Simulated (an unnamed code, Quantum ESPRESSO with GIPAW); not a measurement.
# HBr: reducing one 81Br shielding tensor by hand

A GIPAW calculation (PBE, plane-wave PAW, Quantum ESPRESSO with GIPAW in a patched development version; no macroscopic shape term) gives this shielding tensor, in ppm and Cartesian axes, for one Br site of HBr (atom 1; bound to H; site symmetry m):

```
   2000.25        0.00        0.00
      0.00     2319.01      323.83
      0.00      323.20     2414.99
```

The cell is the Cmc2_1 form of a database entry, hydrogen atoms relaxed, static and at 0 K.

**Task.** Find the isotropic shielding, the principal values, span and skew, and the reduced anisotropy and asymmetry.

1. The isotropic value is a third of the trace: (2000.25 + 2319.01 + 2414.99) / 3 = 2244.8 ppm.

2. Line positions depend to first order on the symmetric part alone, (σ + σᵀ)/2. The antisymmetric part, at most 0.3 ppm here, drops out. Less the isotropic value, the symmetric part is

```
   -244.50        0.00        0.00
      0.00       74.26      323.52
      0.00      323.52      170.24
```

3. For this traceless matrix D, let p = tr(D²)/6 = 50600 and q = det(D)/2 = 11249437. With φ = arccos(q / p^(3/2)) / 3 = 2.92°, the eigenvalues are 2√p cos(φ + 120°·m): 449.3, -204.8 and -244.5. So σ11 = 2000.2, σ22 = 2039.9 and σ33 = 2694.1 ppm.

4. Span Ω = σ33 − σ11 = 693.8 ppm. Skew κ = 3(σ_iso − σ22)/Ω = 0.89.

5. In the Haeberlen order, zz is the value farthest from σ_iso (2694.1), yy the nearest (2039.9). The reduced anisotropy is σ_zz − σ_iso = 449.3 ppm and η = (σ_yy − σ_xx)/(σ_zz − σ_iso) = 0.09.

6. From the shielding alone, a static powder pattern of a rigid site is 693.8 ppm wide, with its peak 654.1 ppm from the most shielded edge; the quadrupolar coupling of this nucleus reshapes it and can swamp it.

Wall times in the study that this comes from, which may hold more runs than are used here (PBE+D3(BJ), HBr, 4 atoms, k-mesh 5×5×4, cutoff 55 Ry), all on 2 MPI ranks of Arm Neoverse V1, shared host:

| program | run | wall time |
| --- | --- | --- |
| Quantum ESPRESSO's pw.x | SCF | 11 s |
| Quantum ESPRESSO's gipaw.x | NMR shieldings | 2.5 min |

Each time is that of one step. Some steps read the files of earlier runs, which need not all be listed here.

[Banner, clock, file and message-heading lines were taken out of the pw.x and gipaw.x logs.]

[Logs are printed without paths, hosts, clocks, repeated set-up lines and the standing remarks that a program may print on its own settings, such as how far it seeks lower states.]

[Hosts, paths, dates, database ids (printed as entryN), source tags and the programs' standing remarks are cut or masked in the printed files.]

[This study's Quantum ESPRESSO runs used a patched development version (8.0dev).]
